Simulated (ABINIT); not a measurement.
## Beyond one shot: AlAs (F-43m)

Aim: iterate the self-energy on AlAs (F-43m) and follow the gap from cycle to cycle.

Method: LDA and many-body steps on it, plane waves, in ABINIT 10.8.3.

**Experimental background.**

- Gap 3.018 eV: lowest direct gap at Gamma; earlier measurement quoted from literature, technique not stated; 300 K; bulk crystal (pure AlAs, literature value used as model input) (quoted in “Simultaneous Measurement of Mid-Infrared Refractive Indices in Thin-Film Heterostructures: Methodology and Results for GaAs/AlGaAs”, 2023, arxiv:2301.08293).

This is a report of a sequence of runs, with most program output left out.

## Step 1: The structure

The structure is cubic, space group F-43m (No. 216). Conventional cell: a = 5.661 Å, b = 5.661 Å, c = 5.661 Å, α = 90.00°, β = 90.00°, γ = 90.00°. Nearest to Al lie 4 As at 2.45 Å. Nearest to As lie 4 Al at 2.45 Å. Farther neighbours are not listed.

The cell and positions come from the Crystallography Open Database and are kept as given unless a step says otherwise.

## Step 2: Empty states on the mesh, 4×4×4 mesh, 43 bands

This step: ABINIT 10.8.3; DFT, LDA, plane waves, norm-conserving pseudopotentials.

The sums over transitions need many empty states on a uniform mesh; this step solves for them.

Contents of run.abi:

```
acell 3*1.0 Angstrom
rprim 
  -0.000000000000 2.830400000000 2.830400000000
  2.830400000000 0.000000000000 2.830400000000
  2.830400000000 2.830400000000 0.000000000000
ntypat 2
znucl 13 33
natom 2
typat 1 2
xred 
  0.000000000000 0.000000000000 0.000000000000
  0.250000000000 0.250000000000 0.250000000000
pp_dirpath "pseudos"
pseudos "Al.upf, As.upf"
ecut 34
ngkpt 4 4 4
nshiftk 1
shiftk 0 0 0
kptopt 1
chksymbreak 0
iscf -2
irdden 1
istwfk *1
nband 43
nbdbuf 4
tolwfr 1e-09
nstep 60
prtvol 0
indata_prefix "in"
outdata_prefix "out"
tmpdata_prefix "tmp"
```

Started as:

```bash
OMP_NUM_THREADS=1 mpirun -n 4 abinit run.abi > log
```

Wall time 13 s (4 MPI ranks of Intel Xeon Platinum 8375C at 2.90GHz (Ice Lake), shared host); peak memory 0.3 GiB; 52 s of CPU time.

Numbers from this step:

```
gap                                                           : 1.351 eV
k of the valence top                                          : 0, 0, 0
k of the conduction bottom                                    : 0.5, 0.5, 0
least direct gap                                              : 1.835 eV
k points computed                                             : 8
lowest point of the top converged band, above the valence top : 35.02 eV
```

On this mesh the gap is 1.351 eV.

The density comes from a self-consistent run that is not shown.

## Step 3: Screening, 4×4×4 mesh, 39 bands, screening to 106.1 eV

The RPA dielectric matrix is built and inverted for each q.

This step: RPA screening on LDA, plane waves, norm-conserving pseudopotentials.

Edit run.abi of step 2 so:

```diff
@@ -20,10 +20,11 @@
 chksymbreak 0
-iscf -2
-irdden 1
 istwfk *1
-nband 43
-nbdbuf 4
-tolwfr 1e-09
-nstep 60
-prtvol 0
+occopt 1
+irdwfk 1
+optdriver 3
+nband 39
+ecuteps 3.9
+inclvkb 2
+awtr 1
+symchi 1
 indata_prefix "in"
```

The job ended after 7.3 s (4 MPI ranks; peak memory 0.51 GiB; 28 s of CPU time).

Numbers from this step:

```
ε∞ with local fields, on this mesh, along the program's q direction : 15.76
the same without local fields                                       : 17.67
plasma frequency                                                    : 23.39 eV
plane waves in the screening matrix                                 : 113
```

Local fields lower ε∞ by 11 %. On a Γ-centred mesh this coarse the value itself is usually too large, while a short band sum pulls it down.

## Step 4: G0W0

The self-energy is evaluated for the states that the input lists, and the levels follow from it, in one-shot runs by the linearised quasiparticle equation.

This step: G0W0 on LDA, plane waves, norm-conserving pseudopotentials.

Edit run.abi of step 3 so:

```diff
@@ -23,8 +23,17 @@
 irdwfk 1
-optdriver 3
+optdriver 4
 nband 39
+gwcalctyp 0
+ecutsigx 34
+symsigma 1
+nkptgw 2
+kptgw 
+  0.0000000000 0.0000000000 0.0000000000
+  0.5000000000 0.5000000000 0.0000000000
+bdgw 
+  7 13
+  8 11
 ecuteps 3.9
-inclvkb 2
-awtr 1
-symchi 1
+irdscr 1
+ppmodel 1
 indata_prefix "in"
```

Run time: 4.1 s. Hardware: 4 MPI ranks; peak memory 0.53 GiB.

This step gave:

| Quantity | Value |
| --- | --- |
| G0W0 gap on the points computed | 2.2 eV |
| starting gap on the mesh | 1.351 eV |
| k of the valence top | 0, 0, 0 |
| k of the conduction bottom | 0.5, 0.5, 0 |
| Z at the valence top | 0.785 |
| Z at the conduction bottom | 0.801 |
| least direct G0W0 gap on the computed points | 2.879 eV |

The gap on the mesh goes from 1.35 eV to 2.20 eV, a correction of +0.85 eV.

## Step 5: evGW0, cycle 1

This step: evGW0 on LDA, plane waves, norm-conserving pseudopotentials.

Edit run.abi of step 4 so:

```diff
@@ -25,12 +25,24 @@
 nband 39
-gwcalctyp 0
+gwcalctyp 10
 ecutsigx 34
 symsigma 1
-nkptgw 2
+nkptgw 8
 kptgw 
   0.0000000000 0.0000000000 0.0000000000
+  0.2500000000 0.0000000000 0.0000000000
+  0.5000000000 0.0000000000 0.0000000000
+  0.2500000000 0.2500000000 0.0000000000
+  0.5000000000 0.2500000000 0.0000000000
+  -0.2500000000 0.2500000000 0.0000000000
   0.5000000000 0.5000000000 0.0000000000
+  -0.2500000000 0.5000000000 0.2500000000
 bdgw 
-  7 13
-  8 11
+  1 13
+  1 13
+  1 13
+  1 13
+  1 13
+  1 13
+  1 13
+  1 13
 ecuteps 3.9
```

Run time: 25 s. Hardware: 4 MPI ranks; peak memory 0.9 GiB.

This step gave:

| Item | Value |
| --- | --- |
| quasiparticle gap on the mesh | 2.423 eV |
| gap of the density functional on the mesh | 1.351 eV |
| k of the valence top | 0, 0, 0 |
| k of the conduction bottom | 0.5, 0.5, 0 |
| Z at the valence top | 0.785 |
| Z at the conduction bottom | 0.801 |
| least direct quasiparticle gap on the computed points | 3.158 eV |

Against G0W0 in ABINIT (4×4×4 mesh, 39 bands, screening to 106.1 eV, Godby-Needs plasmon pole), the gap moves by +0.223 eV. This first cycle still uses the starting levels; it takes the full correction, at all points of the mesh, and its linearised value is 2.200 eV.

## Step 6: evGW0, cycle 2

The corrected levels of the last cycle go back in.

Edit run.abi of step 5 so:

```diff
@@ -50,2 +50,3 @@
 ppmodel 1
+irdqps 1
 indata_prefix "in"
```

The job ended after 27 s (4 MPI ranks; peak memory 0.9 GiB).

Numbers from this step:

* quasiparticle gap on the mesh: 2.314 eV
* gap of the density functional on the mesh: 1.351 eV
* k of the valence top: 0, 0, 0
* k of the conduction bottom: 0.5, 0.5, 0
* least direct quasiparticle gap on the computed points: 3 eV

Against the cycle before, the gap moves by −0.109 eV.

## Step 7: evGW0, cycle 3

run.abi is that of step 6.

It took 25 s on 4 MPI ranks; peak memory 0.9 GiB.

This step gave:

| Quantity | Value |
| --- | --- |
| quasiparticle gap on the mesh | 2.325 eV |
| gap of the density functional on the mesh | 1.351 eV |
| k of the valence top | 0, 0, 0 |
| k of the conduction bottom | 0.5, 0.5, 0 |
| least direct quasiparticle gap on the computed points | 3.019 eV |

Against the cycle before, the gap moves by +0.011 eV.

## Step 8: evGW0, cycle 4

run.abi is that of step 7.

Run time: 25 s. Hardware: 4 MPI ranks; peak memory 0.9 GiB.

Numbers from this step:

```
quasiparticle gap on the mesh                         : 2.323 eV
gap of the density functional on the mesh             : 1.351 eV
k of the valence top                                  : 0, 0, 0
k of the conduction bottom                            : 0.5, 0.5, 0
least direct quasiparticle gap on the computed points : 3.016 eV
```

Against the cycle before, the gap moves by −0.002 eV.

## Step 9: Side by side

Times are wall times on 4 MPI ranks of Intel Xeon Platinum 8375C at 2.90GHz (Ice Lake), shared host, good to a factor of about two. A run's time includes the screening step that it read.

```tsv
run	mesh	bands	screening cutoff (eV)	DFT gap (eV)	gap on the mesh (eV)	direct (eV)	ε∞ used	time
G0W0	4×4×4	39	106.1	1.351	2.200	2.879	15.76	11 s
evGW0, cycle 1	4×4×4	39	106.1	1.351	2.423	3.158	15.76	33 s
evGW0, cycle 2	4×4×4	39	106.1	1.351	2.314	3.000	15.76	35 s
evGW0, cycle 3	4×4×4	39	106.1	1.351	2.325	3.019	15.76	32 s
evGW0, cycle 4	4×4×4	39	106.1	1.351	2.323	3.016	15.76	33 s
```

## Step 10: Results

```json
{"G0W0": "2.200 eV", "evGW0, cycle 1": "2.423 eV", "evGW0, cycle 2": "2.314 eV", "evGW0, cycle 3": "2.325 eV", "evGW0, cycle 4": "2.323 eV", "known limits": "not at the basis limit; exchange with frozen shells missing; no spin-orbit coupling; coarse k mesh"}
```

In words: Only the bands that the input lists are updated; the others, empty or deep, keep the functional's energies or take a rigid shift. evGW0 ends at 2.32 eV, +0.12 eV from G0W0, after 4 cycles that took 1.7 min beside the first screening; the last moved the gap by 0.002 eV. The first cycle of evGW0 takes the full correction, without the factor Z, so it overshoots the one-shot value. Against experiment, by evGW0, cycle 4: the direct gap of 3.02 eV lies −0.002 eV from the measured 3.018 eV (direct, 300 K, quoted 2023). An exciton line or allowed optical edge lies below the quasiparticle gap by the binding energy; a forbidden edge can push the onset above it. These are gaps on the mesh, at modest bands and cutoff. The calculation has static nuclei and no excitons; a measured gap holds zero-point and thermal motion, which mostly lowers it. Bands and cutoff are finite, so the gap is not at the basis limit. The miss can reach some tenths of an eV and take either sign; the mesh is an error of its own. The 4×4×4 mesh is coarse for this cell, which bears on the long-range parts of exchange and screening. The norm-conserving file of at least one element keeps a d shell over frozen s and p shells of the same row. Exchange with those shells is missing from the self-energy, an error of 0.3 to 0.9 eV in cases checked, whose sign depends on which edge lies on those atoms. The many-body steps are scalar-relativistic: spin-orbit coupling is not in them.

[Paths, hosts, dates, memory and timing lines, banners, echoed tables and standing remarks are left out of the program output.]

[Logs are printed without paths, hosts, clocks, repeated set-up lines and the standing remarks that a program may print on its own settings, such as how far it seeks lower states.]

[Runs of the session that timed out or met a known fault of the program may be left out.]

[Hosts, paths, dates, database ids (printed as entryN), source tags and the programs' standing remarks are cut or masked in the printed files.]

[G0W0 gaps are taken among the corrected bands and points alone; a level outside them can change the order at an edge.]

[Where the unnamed code stands beside ABINIT at settings called matched, ABINIT's density can come from a denser mesh and the files from another edition; pairs whose starting gaps differed by over 0.03 eV were left out, so agreement reads better than it is.]
